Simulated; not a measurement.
# LaCo5: parallel and opposed starts

Wanted: the moments of LaCo5 and the energy of each order that was tried.

Method: PBEsol; plane-wave spin-polarised DFT, collinear, default PAW files, self-consistent single point.

Most raw output is cut from this account.

In doubt: warnings of the run leave room for a lower electronic state (step 3), so energies may not be the lowest and differences between runs may mislead.

## 1. Starting point

Symmetry: P6/mmm, No. 191, hexagonal system. Conventional cell: a = 5.109 Å, b = 5.109 Å, c = 3.970 Å, α = 90.00°, β = 90.00°, γ = 120.00°. Nearest to La lie 18 Co at 2.95 to 3.24 Å. Co has 9 Co at 2.47 to 2.95 Å and 3 La at 2.95 Å nearest. Nearest to Co lie 8 Co at 2.47 to 2.55 Å and 4 La at 3.24 Å. Farther neighbours are not listed.

## 2. Run 1 (ferro +++++)

A self-consistent run from these starting moments shows which magnetic state they lead to.

All moments start parallel, the simplest order.

Contents of input.yaml:

```yaml
crystal:
  lattice:
    - [5.109, 0.0, 0.0]
    - [-2.5545, 4.4245237879, 0.0]
    - [0.0, 0.0, 3.97]
  atoms:
    - { symbol: La, position: [0.0, 0.0, 0.0] }
    - { symbol: Co, position: [0.3333333333, 0.6666666667, 0.0], spin: 2.0 }
    - { symbol: Co, position: [0.6666666667, 0.3333333333, 0.0], spin: 2.0 }
    - { symbol: Co, position: [0.5, 0.0, 0.5], spin: 2.0 }
    - { symbol: Co, position: [0.5, 0.5, 0.5], spin: 2.0 }
    - { symbol: Co, position: [0.0, 0.5, 0.5], spin: 2.0 }
magnetization:
  spin_polarized: true
kpoints:
  mp_grid: { grid: [10, 10, 12] }
hamiltonian:
  xc: pbesol
scf:
  occupations: { method: fermi_dirac, width: 0.1 }
  lower_state_search: "off"
checkpoint:
  write: ground.run
  compress: false
  write_wavefunctions: false
  write_every: 100000
```

Launch:

```bash
$ dft run input.yaml --threads 4 --pin off --max-ram 15360MiB --backend cpu --events-out ev --progress --plain --runs-dir out
```

The job ended after 29 s (4 threads of Arm Neoverse V1, shared host; peak memory 0.98 GiB).

Site moment by atom:

| atom | site moment (μB) |
| --- | --- |
| La1 | -0.18 |
| Co2 | 1.58 |
| Co3 | 1.58 |
| Co4 | 1.55 |
| Co5 | 1.55 |
| Co6 | 1.55 |

The run ends ferromagnetic, with moments up to 1.58 μB.

## 3. Order 2, typed as ferri ++−−−

Now an order with opposed moments, at the same cutoff and smearing.

input.yaml, the sections that differ from step 2:

```yaml
crystal:
  lattice:
    - [5.109, 0.0, 0.0]
    - [-2.5545, 4.4245237879, 0.0]
    - [0.0, 0.0, 3.97]
  atoms:
    - { symbol: La, position: [0.0, 0.0, 0.0] }
    - { symbol: Co, position: [0.3333333333, 0.6666666667, 0.0], spin: 2.0 }
    - { symbol: Co, position: [0.6666666667, 0.3333333333, 0.0], spin: 2.0 }
    - { symbol: Co, position: [0.5, 0.0, 0.5], spin: -2.0 }
    - { symbol: Co, position: [0.5, 0.5, 0.5], spin: -2.0 }
    - { symbol: Co, position: [0.0, 0.5, 0.5], spin: -2.0 }
# magnetization, kpoints, hamiltonian, scf, checkpoint: as in step 2
```

The job ended after 61 s (4 threads; peak memory 1 GiB; 4 min of CPU time).

Site moment by atom:

| atom | site moment (μB) |
| --- | --- |
| La1 | 0.038 |
| Co2 | 0.494 |
| Co3 | 0.494 |
| Co4 | -0.582 |
| Co5 | -0.582 |
| Co6 | -0.582 |

The run ends ferrimagnetic, with moments up to 0.582 μB, 126 meV an atom above the first run in free energy.

## 4. Run 3 (antiferro q=(1/2,1/2,0) +−+−+−−++−)

Wavevectors q are in fractions of the reciprocal vectors of the first cell as typed.

The cell is doubled to 12 atoms to hold this order.

input.yaml, the sections that differ from step 3:

```yaml
crystal:
  lattice:
    - [10.218, 0.0, 0.0]
    - [2.5545, 4.4245237879, 0.0]
    - [0.0, 0.0, 3.97]
  atoms:
    - { symbol: La, position: [0.0, 0.0, 0.0] }
    - { symbol: La, position: [0.5, 0.0, 0.0] }
    - { symbol: Co, position: [0.8333333333, 0.6666666667, 0.0], spin: 2.0 }
    - { symbol: Co, position: [0.3333333333, 0.6666666667, 0.0], spin: -2.0 }
    - { symbol: Co, position: [0.1666666667, 0.3333333333, 0.0], spin: 2.0 }
    - { symbol: Co, position: [0.6666666667, 0.3333333333, 0.0], spin: -2.0 }
    - { symbol: Co, position: [0.25, 0.0, 0.5], spin: 2.0 }
    - { symbol: Co, position: [0.75, 0.0, 0.5], spin: -2.0 }
    - { symbol: Co, position: [0.0, 0.5, 0.5], spin: -2.0 }
    - { symbol: Co, position: [0.5, 0.5, 0.5], spin: 2.0 }
    - { symbol: Co, position: [0.75, 0.5, 0.5], spin: 2.0 }
    - { symbol: Co, position: [0.25, 0.5, 0.5], spin: -2.0 }
kpoints:
  mp_grid: { grid: [5, 10, 12] }
# magnetization, hamiltonian, scf, checkpoint: as in step 3
```

Run time: 9.4 min. Hardware: 4 threads; peak memory 6.4 GiB.

Residual by cycle:

cycle, log10 residual and a bar from the least value:
```
        1        1.5 ##############################
        6        0.7 ######################
       11        0.1 ################
       16       -0.3 ############
       21       -1.3 ###
       26       -0.3 ############
       31       -1.1 #####
       36       -1.0 ######
       41       -0.9 ######
       46       -1.5 #
       51       -1.6 
       56       -1.1 #####
```

The run was cut off at its time limit.

After 56 cycles the residual stands at 0.088.

## 5. Run 4 (antiferro q=(0,0,1/2) +−+−+−+−+−)

The density is converged from the given moments; the state reached depends on that start.

This order needs a doubled cell of 12 atoms.

input.yaml, the sections that differ from step 4:

```yaml
crystal:
  lattice:
    - [5.109, 0.0, 0.0]
    - [-2.5545, 4.4245237879, 0.0]
    - [0.0, 0.0, 7.94]
  atoms:
    - { symbol: La, position: [0.0, 0.0, 0.0] }
    - { symbol: La, position: [0.0, 0.0, 0.5] }
    - { symbol: Co, position: [0.3333333333, 0.6666666667, 0.0], spin: 2.0 }
    - { symbol: Co, position: [0.3333333333, 0.6666666667, 0.5], spin: -2.0 }
    - { symbol: Co, position: [0.6666666667, 0.3333333333, 0.0], spin: 2.0 }
    - { symbol: Co, position: [0.6666666667, 0.3333333333, 0.5], spin: -2.0 }
    - { symbol: Co, position: [0.5, 0.0, 0.25], spin: 2.0 }
    - { symbol: Co, position: [0.5, 0.0, 0.75], spin: -2.0 }
    - { symbol: Co, position: [0.5, 0.5, 0.25], spin: 2.0 }
    - { symbol: Co, position: [0.5, 0.5, 0.75], spin: -2.0 }
    - { symbol: Co, position: [0.0, 0.5, 0.25], spin: 2.0 }
    - { symbol: Co, position: [0.0, 0.5, 0.75], spin: -2.0 }
kpoints:
  mp_grid: { grid: [10, 10, 6] }
# magnetization, hamiltonian, scf, checkpoint: as in step 4
```

Elapsed: 72 s, on 4 threads; peak memory 1.7 GiB.

The run ends antiferromagnetic, with moments up to 1.33 μB, 75.6 meV an atom above the first run in free energy.

## 6. Start 5: antiferro q=(1/2,1/2,0) +−+−+−+−+−

This order needs a doubled cell of 12 atoms.

This run holds the same structure in another cell (a 5.109 → 10.218 Å, c 7.940 → 3.970 Å, γ 120.0 → 60.0°).

input.yaml, the sections that differ from step 5:

```yaml
crystal:
  lattice:
    - [10.218, 0.0, 0.0]
    - [2.5545, 4.4245237879, 0.0]
    - [0.0, 0.0, 3.97]
  atoms:
    - { symbol: La, position: [0.0, 0.0, 0.0] }
    - { symbol: La, position: [0.5, 0.0, 0.0] }
    - { symbol: Co, position: [0.8333333333, 0.6666666667, 0.0], spin: 2.0 }
    - { symbol: Co, position: [0.3333333333, 0.6666666667, 0.0], spin: -2.0 }
    - { symbol: Co, position: [0.1666666667, 0.3333333333, 0.0], spin: 2.0 }
    - { symbol: Co, position: [0.6666666667, 0.3333333333, 0.0], spin: -2.0 }
    - { symbol: Co, position: [0.25, 0.0, 0.5], spin: 2.0 }
    - { symbol: Co, position: [0.75, 0.0, 0.5], spin: -2.0 }
    - { symbol: Co, position: [0.0, 0.5, 0.5], spin: 2.0 }
    - { symbol: Co, position: [0.5, 0.5, 0.5], spin: -2.0 }
    - { symbol: Co, position: [0.75, 0.5, 0.5], spin: 2.0 }
    - { symbol: Co, position: [0.25, 0.5, 0.5], spin: -2.0 }
kpoints:
  mp_grid: { grid: [5, 10, 12] }
# magnetization, hamiltonian, scf, checkpoint: as in step 5
```

Wall time 3.6 min (4 threads); peak memory 3.1 GiB.

The run ends antiferromagnetic, with moments up to 1.36 μB, 86.5 meV an atom above the first run in free energy.

## 7. Order 6, typed as antiferro q=(0,1/2,1/2) +−+−+−+−+−

The cell is doubled to 12 atoms to hold this order.

This run holds the same structure in another cell (a 10.218 → 5.109 Å, b 5.109 → 10.218 Å, c 3.970 → 6.470 Å, α 90.0 → 37.8°, β 90.0 → 113.3°, γ 60.0 → 120.0°).

input.yaml, the sections that differ from step 6:

```yaml
crystal:
  lattice:
    - [5.109, 0.0, 0.0]
    - [-5.109, 8.8490475758, 0.0]
    - [-2.5545, 4.4245237879, 3.97]
  atoms:
    - { symbol: La, position: [0.0, 0.0, 0.0] }
    - { symbol: La, position: [0.0, 0.5, 0.0] }
    - { symbol: Co, position: [0.3333333333, 0.3333333334, 0.0], spin: 2.0 }
    - { symbol: Co, position: [0.3333333333, 0.8333333333, 0.0], spin: -2.0 }
    - { symbol: Co, position: [0.6666666667, 0.1666666666, 0.0], spin: 2.0 }
    - { symbol: Co, position: [0.6666666667, 0.6666666666, 0.0], spin: -2.0 }
    - { symbol: Co, position: [0.5, 0.75, 0.5], spin: 2.0 }
    - { symbol: Co, position: [0.5, 0.25, 0.5], spin: -2.0 }
    - { symbol: Co, position: [0.5, 0.0, 0.5], spin: 2.0 }
    - { symbol: Co, position: [0.5, 0.5, 0.5], spin: -2.0 }
    - { symbol: Co, position: [0.0, 0.0, 0.5], spin: 2.0 }
    - { symbol: Co, position: [0.0, 0.5, 0.5], spin: -2.0 }
kpoints:
  mp_grid: { grid: [11, 11, 11] }
# magnetization, hamiltonian, scf, checkpoint: as in step 6
```

Run time: 9.4 min. Hardware: 4 threads; peak memory 9.7 GiB.

Residual by cycle:

cycle, log10 residual and a bar from the least value:
```
        1        1.5 ############################
        2        1.8 ##############################
        3        1.6 #############################
        4        0.0 #################
        5        0.8 ######################
        6        1.0 ########################
        8       -0.2 ##############
        9        0.8 ######################
       10       -0.1 ###############
       11       -1.4 #####
       12       -1.4 #####
       13       -2.1
```

The run was cut off at its time limit.

After 13 cycles the residual stands at 0.0083.

## 8. Energies of the orders

Lowest of the starts tried; no proof of the ground state. Ranking, by row:

| typed order | final state | order kept | energy over the lowest (meV an atom) | energy (meV a magnetic atom) | largest moment (μB) | net moment (μB a cell) | atoms |
| --- | --- | --- | --- | --- | --- | --- | --- |
| ferro +++++ | ferromagnetic | yes | 0 | 0 | 1.576 | 7.066 | 6 |
| antiferro q=(0,0,1/2) +-+-+-+-+- | antiferromagnetic | yes | 75.58 | 90.69 | 1.328 | 0 | 12 |
| antiferro q=(1/2,1/2,0) +-+-+-+-+- | antiferromagnetic | yes | 86.52 | 103.8 | 1.36 | 0 | 12 |
| ferri ++--- | ferrimagnetic | yes | 126 | 151.2 | 0.582 | -0.602 | 6 |

## 9. What came out

| Item | Value |
| --- | --- |
| lowest state found | ferromagnetic (typed ferro +++++) |
| largest site moment in that state | 1.58 μB |
| net moment a cell in that state | 7.07 μB |
| next state | antiferromagnetic, 90.7 meV a magnetic atom higher |

In words: Of the runs that finished, the ferromagnetic state from the start «ferro +++++» lies lowest, with moments up to 1.58 μB, 91 meV a magnetic atom below the next, an antiferromagnetic state. Not in the ranking, since the run did not finish: «antiferro q=(1/2,1/2,0) +−+−+−−++−» and «antiferro q=(0,1/2,1/2) +−+−+−+−+−».

Caveats: Only free energies at a smearing of 0.1 eV are compared; with states at the Fermi level the differences shift at zero width. Only the starts of this study were tried, which is no proof of the ground state: further patterns and wavevectors are not in the ranking. The cell is a database entry; whether it is the phase that this substance takes at low temperature was not checked, so the results belong to this structure alone. The program's own search for lower states was off in the run that this rests on.

[Logs and program files are shortened in this print: banners, set-up blocks, solver, clock and traceback lines can be left out without a mark of their own.]

[Logs are printed without paths, hosts, clocks, repeated set-up lines and the standing remarks that a program may print on its own settings, such as how far it seeks lower states.]

[Hosts, paths, dates, database ids (printed as entryN), source tags and the programs' standing remarks are cut or masked in the printed files.]

[Where a cell is said to come from a database of computed structures, the database is the Materials Project.]
